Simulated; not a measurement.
# Tl_Al in AlN (P6_3mc), charge +1, part 2 of 2

Wanted: the geometry of Tl_Al at charge +1 in AlN (P6_3mc), and the states that it brings. We take a cell of 72 host atoms with 1 Al taken out and 1 Tl put in.

Plane-wave PAW DFT, r2SCAN; relaxation and single points of a defect supercell at fixed charge in a uniform background.

So far: Set-up; Relaxing the atoms, r2SCAN.

## (2) Relaxing the atoms, r2SCAN (continued)

Level of this step: plane-wave PAW DFT, r2SCAN; relaxation of all atoms of a defect supercell at fixed charge in a uniform background; PAW set soft_1.

Relaxation path:

```csv
step,energy less that of the first step (eV),largest force component (eV/Å)
1,0.0000,10.3916
2,-5.0869,3.5793
3,-6.8500,1.0655
4,-7.0728,0.1681
5,-7.0786,0.0587
6,-7.0697,0.1818
7,-7.0797,0.0178
```

Relaxation step 6 was tried and not accepted.

The atoms that moved most (Å, from the sites as typed, ahead of the random displacement, the mean shift of all atoms taken out):

```csv
atom,dx,dy,dz,length
N40,-0.020,0.013,0.537,0.538
N35,0.351,-0.203,-0.193,0.449
N11,-0.265,-0.156,-0.131,0.334
N43,0.004,0.304,-0.127,0.329
Al33,0.055,-0.032,-0.142,0.155
Al45,-0.003,0.086,0.098,0.130
Al13,-0.075,-0.039,0.098,0.129
Al37,0.048,-0.028,0.092,0.107
```

The largest force component ends at 0.0178 eV/Å, within the tolerance of 0.02 eV/Å. The energy fell by 7.08 eV, counted from the randomly displaced start.

Neighbours of Tl34 at the end:

```csv
atom,distance (Å)
N11,2.219
N43,2.219
N35,2.346
N40,2.425
N36,3.061
Al10,3.140
Al42,3.141
Al2,3.148
Al66,3.154
Al26,3.164
Al58,3.167
Al9,3.169
Al37,3.170
Al41,3.170
Al13,3.183
Al45,3.187
```

## (3) Single point

Defect states can disperse in a cell of this size, so the energy is taken again at a 2×2×2 shifted mesh, on the relaxed structure. This run also reports how far each state near the gap is spread, and the spin density at the nuclei.

The sampling is now a 2×2×2 shifted mesh.

Input file qp1_M3.point/input.yaml:

```yaml
crystal:
  checkpoint: "../qp1_M3.relax.run"
  host: checkpoint
total_charge: 1
basis:
  ecutwfc: 500
  xc_grid: 2
hamiltonian:
  xc: r2scan
  pseudopotentials: { kind: paw, paw: { folder: soft_1 } }
kpoints:
  mp_grid: { grid: [2, 2, 2], shift: [0.5, 0.5, 0.5] }
magnetization:
  spin_polarized: true
  initial_magnetization: 3
  spin_locking: { lock_magnetization: hard }
scf:
  occupations: { method: fermi_dirac, width: 0.01 }
  max_iter: 60
output:
  forces: true
  eigenvalues: true
  charged_corrections:
    epsilon: [4.49, 4.49, 4.72]
    static_epsilon: [8.15, 8.15, 9.65]
    defect_position: [0.444444, 0.555556, 0.499602]
  eigenstates: { localisation: true }
  populations: true
  efg: {}
checkpoint:
  read: "../qp1_M3.relax.run"
  write: "../qp1_M3.point.run"
  compress: false
  write_wavefunctions: false
  write_every: 100000
```

The run is started by

```sh
$ dft run input.yaml --threads 4 --pin off --max-ram 15073MiB --backend cpu --events-out ev --progress --plain --runs-dir out
```

Numbers of over 12 decimals in the logs are rounded to 6 here.

What it wrote:

```text
[...]
crystal.checkpoint: the structure is that of <dir>, a `relax` run, at its step 7: its result, under r2scan at a charge of 1 e; 72 atoms read, 0 with a starting moment; crystal.structure_sha256 for this input is
Tl: output.efg is read without spin–orbit coupling, which moves field gradients at and beside such atoms by some per cent and up to a factor of two; PAW files take it under magnetization.noncollinear and magnetization.spin_orbit
[...]
Crystal: 72 atoms, lattice volume = 748.907 Å³
Basis set: ecut = 500 eV, 18913 PW (Γ), exchange–correlation on 144×144×150 points (8 copies of the dense FFT grid, shifted against one another)
Bands: 222, of which v1, the nominal top of the filled ones, is band 149 counted from 1 (148 counted from 0)
Symmetry: 1 space group operations
[...]
k-points: 4 of 8 (time reversal used)
[...]
Stability of the state it starts from, as read at its close in the collinear treatment: not read, because the mixer in use, unlike msr1, does not test its closes by its own steps (another_mixer); its run was given moments
Starting moments: Σ|m| = 3 μB on 72 of 72 sites; this step starts from the density that it was given
[...]
SCF iter   1: F=—  HF=-44343.186342 eV  |F-HF|=—  |Δ(HF+E_count)|=         —  Δρ=1.80e-3 (↑7.26e-4 ↓1.80e-3)  dr2=4.55e-2  dr2_τ=6.82e-4  dr2_m=5.49e-3  M=3.000 μB ∫|m|=3.260 μB  β_m=1.20  ethr=1.56e-5  ⟨swp⟩=8.8  Hψ=12756  notcnv=0
[...]
spin=Collinear: Kerker preconditioning applied to the charge; magnetization (m = ρ↑ − ρ↓) channel mixes plain (no charge-response kernel on spin).
SCF iter   2: F=—  HF=-44343.196796 eV  |F-HF|=—  |Δ(HF+E_count)|=   1.05e-2  Δρ=2.64e-3 (↑6.95e-4 ↓2.64e-3)  dr2=1.39e-1  dr2_τ=7.43e-4  dr2_m=8.23e-3  M=3.000 μB ∫|m|=3.255 μB  β_m=1.20  ethr=1.53e-5  ⟨swp⟩=2.1  Hψ=3416  notcnv=0  defer=64
[...]
SCF iter  16: F=-44343.187305 eV  HF=-44343.187305 eV  |F-HF|=2.23e-9  |Δ(HF+E_count)|=   5.76e-8  Δρ=1.78e-6 (↑1.78e-6 ↓1.72e-6)  dr2=5.48e-8  dr2_τ=8.77e-10  dr2_m=2.17e-9  M=3.000 μB ∫|m|=3.250 μB  ethr=3.37e-11  ⟨swp⟩=8.6  Hψ=6417  notcnv=0
SCF 1 converged in 16 iterations: F = -44343.187305 eV  dr2 = 5.48e-8
[...]
at 1 of the mixer's solves, the last at iteration 2, it left a direction of its history that read negative out of its fit and stepped the other way along it
this state was not tested for a lower state beside it, because the mixer in use, unlike msr1, does not test its closes by its own steps (another_mixer; see scf.mixing.algorithm and scf.lower_state_search)
SCF converged after 16 iterations
Magnetization: 3.0000 μB (150.0000 up, 147.0000 down)
Absolute magnetization: 3.2504 μB (∫|ρ↑−ρ↓|, with the PAW one-centre terms)
[...]
Per-site moments (μB) at R_I (Å): [(0.00015419, 0.773413), (-0.000230846, 0.759817), (0.0079186, 0.772611), [... 69 left out ...]
Free energy (F): -44343.187305 eV
[...]
Internal energy: -44343.181931 eV  (E = F + TS)
E sigma→0 (E₀):  -44343.184618 eV
Entropy (-TS):   -0.005374 eV (-0.075 meV/atom)
Fermi energy:    8.608976 (↑ 11.197191, ↓ 7.454624) eV
[...]
--- Forces (eV/Å), atoms counted from 1 ---
  atom   1  Al     0.07305582    -0.02363555    -0.02659713
  atom   2  Al     0.19596935    -0.07430147     0.12668555
  [... 7 atoms left out ...]
  atom  10  Al    -0.11239720     0.01607325    -0.02858951
  atom  11  N     -0.17783777     0.05503526    -0.13868884
  [... 22 atoms left out ...]
  atom  34  Tl     0.34553873    -0.19123015     0.14247937
  atom  35  N     -0.16932339     0.09423867     0.15344981
  atom  36  N     -0.05900962     0.04351300     0.04857837
  [... 3 atoms left out ...]
  atom  40  N      0.05873311    -0.04427848    -0.06654209
  [... 1 atom left out ...]
  atom  42  Al    -0.07685413     0.10156076    -0.00716416
  atom  43  N     -0.13909727     0.12397549    -0.16683363
  [... 14 atoms left out ...]
  atom  58  Al    -0.08611209    -0.14753981    -0.07912922
  [... 7 atoms left out ...]
  atom  66  Al     0.16634301    -0.13307198     0.12750072
  [... 6 atoms left out ...]
  max |Σ_I F_I| component: 3.96e-2 eV/Å
--- PAW observables at the nuclei: V_zz in 10²¹ V/m², potentials from the cell's mean, atoms counted from 1 ---
  [... 18 lines on atoms farther from the defect left out ...]
  atom  10  Al V_zz =    -1.027392   η = 0.1378   by run symmetry: allowed
            electrostatic potential = -1231.454131 V   contact ρ = 10108.303827 e/Å³   contact ρ_s (e/Å³): all electrons -0.073027, valence -0.074920
  atom  11  N  V_zz =    +4.733348   η = 0.0479   by run symmetry: allowed
[...]
atom  34  Tl V_zz =   +29.510698   η = 0.7596   by run symmetry: allowed
[...]
atom  35  N  V_zz =    +7.384456   η = 0.0288   by run symmetry: allowed
[...]
atom  36  N  V_zz =    +0.324578   η = 0.2595   by run symmetry: allowed
[...]
atom  40  N  V_zz =    +7.075567   η = 0.0185   by run symmetry: allowed
[...]
atom  42  Al V_zz =    -1.021126   η = 0.1132   by run symmetry: allowed
[...]
atom  43  N  V_zz =    +4.785657   η = 0.0470   by run symmetry: allowed
[...]
atom  58  Al V_zz =    -1.285983   η = 0.6800   by run symmetry: allowed
[...]
atom  66  Al V_zz =    -1.000623   η = 0.4257   by run symmetry: allowed
[...]
F Makov-Payne    = n/a  (the rows are of the electrons' constant alone; dft place-levels tells what screens the charge)
[...]
--- Band table (eV; the first three rows and the last of 8) ---
[...]
[... further k-points left out ...]
--- Löwdin populations: 72 sites ---
  site symbol       q [e]    m [muB]
     0     Al      1.8482    -0.0007
     1     Al      1.8563    -0.0096
  [... 7 atoms left out ...]
     9     Al      1.8603    -0.0076
    10      N      5.9261     0.3733
  [... 22 atoms left out ...]
    33     Tl     12.3873     0.3692
    34      N      5.8381     0.6145
    35      N      6.0321     0.0478
  [... 3 atoms left out ...]
    39      N      5.8357     0.6546
  [... 1 atom left out ...]
    41     Al      1.8603    -0.0076
    42      N      5.9253     0.3739
  [... 14 atoms left out ...]
    57     Al      1.8636    -0.0149
  [... 7 atoms left out ...]
    65     Al      1.8558    -0.0097
  [... 6 atoms left out ...]
  spilling = 0.008048 (of n_electrons = 297.000000)
```

Wall time 4.1 min (4 threads of Arm Neoverse V2, shared host); peak memory 4.8 GiB; 15 min of CPU time.

Reading the cycles: dr2 is the Hartree energy of the density residual (eV), the measure of convergence; HF is the Harris–Foulkes estimate of the energy, which meets the free energy F at convergence.

Under r2SCAN at a 2×2×2 shifted mesh the largest force component on this structure is 0.35 eV/Å, so it isn't at rest in these settings.

From eigenstates.tsv, first k-point; energies on the run's zero. The participation number counts the atoms that a state is spread over, of 72; bands count from 0.

```csv
spin,band,energy (eV),occupation,participation,largest share on,share
down,141,6.656,1.00,38.9,N39,0.06
down,142,6.754,1.00,39.2,N63,0.05
down,143,6.802,1.00,37.1,N36,0.06
down,144,6.848,1.00,37.1,N27,0.06
down,145,6.888,1.00,37.6,N60,0.05
down,146,7.042,1.00,24.0,N11,0.12
down,147,7.622,0.00,11.0,N35,0.19
down,148,7.836,0.00,7.8,N40,0.28
down,149,11.271,0.00,7.6,Tl34,0.24
down,150,13.059,0.00,39.8,Tl34,0.09
down,151,13.121,0.00,48.2,Tl34,0.06
up,144,6.639,1.00,39.7,N68,0.05
up,145,6.785,1.00,40.0,N44,0.04
up,146,6.814,1.00,36.4,N28,0.06
up,147,6.831,1.00,37.4,N4,0.05
up,148,6.944,1.00,43.5,N15,0.04
up,149,9.757,1.00,6.3,Tl34,0.30
up,150,12.781,0.00,19.8,Tl34,0.17
up,151,12.896,0.00,22.8,Tl34,0.16
up,152,13.168,0.00,58.3,Tl34,0.04
up,153,13.284,0.00,61.8,Al45,0.04
up,154,13.433,0.00,65.1,Al22,0.03
```

Valence electrons by atom (Löwdin), nearest atoms first, with the excess over far atoms of the same element, which can also hold differences between inequivalent host sites (the log counts sites from 0):

```csv
atom,distance from the centre (Å),electrons,excess
Tl34,0.02,12.387,-
N43,2.21,5.925,-0.133
N11,2.23,5.926,-0.132
N35,2.33,5.838,-0.220
N40,2.44,5.836,-0.222
N36,3.04,6.032,-0.026
Al66,3.14,1.856,0.005
Al42,3.14,1.860,0.009
```

The largest moments in the atoms' spheres: N40 0.48, N35 0.44, N43 0.27, N11 0.27, Tl34 0.13, N59 0.08 μB.

Isotropic hyperfine couplings from the contact spin densities (Fermi contact term with core polarisation, no dipolar part), the largest:

```csv
atom,isotope,distance from the centre (Å),contact spin density (e/Å³),A (MHz)
Tl34,205Tl,0.02,164,21282.8
N40,14N,2.44,1.48,23.6
N35,14N,2.33,1.26,20.1
N11,14N,2.23,0.948,15.1
N43,14N,2.21,0.942,15.0
Al26,27Al,3.16,-0.150,-8.6
Al58,27Al,3.15,-0.150,-8.6
Al13,27Al,3.20,-0.143,-8.2
Al37,27Al,3.18,-0.143,-8.2
Al45,27Al,3.20,-0.142,-8.2
```

From the caveats of place-levels on the r2SCAN run of this state at a 2×2×2 shifted mesh, each cut to its opening words:

- charge +1 (3 μB): it parts from the run at its places by a charge that spreads by about 2.4 Å along one vector (1.7 Å or more is wide), by its potential at epsilon [4.49, 4.49, [...]
- charge +1 (3 μB): its alignment with the host at atomic sites is doubtful: the mean over the far sites moves by -0.0686 eV from their farther parts to their nearer, more than [...]
- charge +1 (3 μB): the host's ions (past the first shell or, of a walk that freed a part, those that it held) aren't shown at rest: they stand up to 0.156 Å off their sites, 2.87 [...]
- charge +1 (3 μB): its displacements don't fall off away from the defect: farther atoms stand 0.027 Å off the host's places
- charge +1 (3 μB): its moments are held at its close (magnetization.spin_locking), by a field of 1.151 eV a Bohr magneton, and its energy and levels are of the state that this [...]
- charge +1 (3 μB): flagged: stability check not made

## (4) Results

| Quantity | Value |
| --- | --- |
| charge | +1 |
| total moment | 3.00 μB, locked in the input |
| energy over the lowest state of this charge, uncorrected | 3.34 eV |
| energy gained in the first finished relaxation of this state as set up | 7.08 eV, from the randomly displaced start |
| largest displacement from the ideal sites | 0.54 Å |
| neighbours of Tl34 | N 2.22, N 2.22, N 2.35, N 2.43, N 3.06, Al 3.14, Al 3.14, Al 3.15, Al 3.15, Al 3.16, Al 3.17, Al 3.17, Al 3.17, Al 3.17 Å |
| move of Tl34 off its site | 0.02 Å |
| states at the filling edge | filled in part |
| largest moment in an atom's sphere | 0.48 μB on N40; 1 other comes within a tenth of that |

At charge +1 the cell relaxes by 7.08 eV from its start (a figure that depends in part on that start) in its first finished relaxation; after the last one (r2SCAN) atoms stand up to 0.54 Å from the ideal sites. place-levels (r2SCAN) holds charge +1 at 1 μB (lowest) and 3 μB (3.32 eV over the lowest), and puts (+1/0) at -0.10 eV (with band filling) above the valence top, with a gap of 4.88 eV. Another run of this charge, with another spin or start, lies 3.34 eV lower under r2SCAN at a 2×2×2 shifted mesh, so this is not the ground state. The energy fell by 7.080 eV from the randomly displaced start; against the sites as typed, N40 ends farthest off, by 0.54 Å, once the mean shift is taken out. Under r2SCAN at a 2×2×2 shifted mesh, some levels at the filling edge are filled in part, under a smearing of 0.01 eV. Limits: r2SCAN makes the gap too small and tends to spread out bound carriers; spin–orbit coupling, which can matter with heavy atoms, is left out; force components of up to 0.35 eV/Å remain in a run at the final settings.

[Logs are printed without paths, hosts, clocks, repeated set-up lines and the standing remarks that a program may print on its own settings, such as how far it seeks lower states.]

[Hosts, paths, dates, database ids (printed as entryN), source tags and the programs' standing remarks are cut or masked in the printed files.]

[A defect's name tells the site on which it was built; relaxed atoms can leave that site.]

[For some hosts the program warned that the k-mesh of the response run may be too coarse for force constants and the static dielectric constant; such warnings are not shown here.]
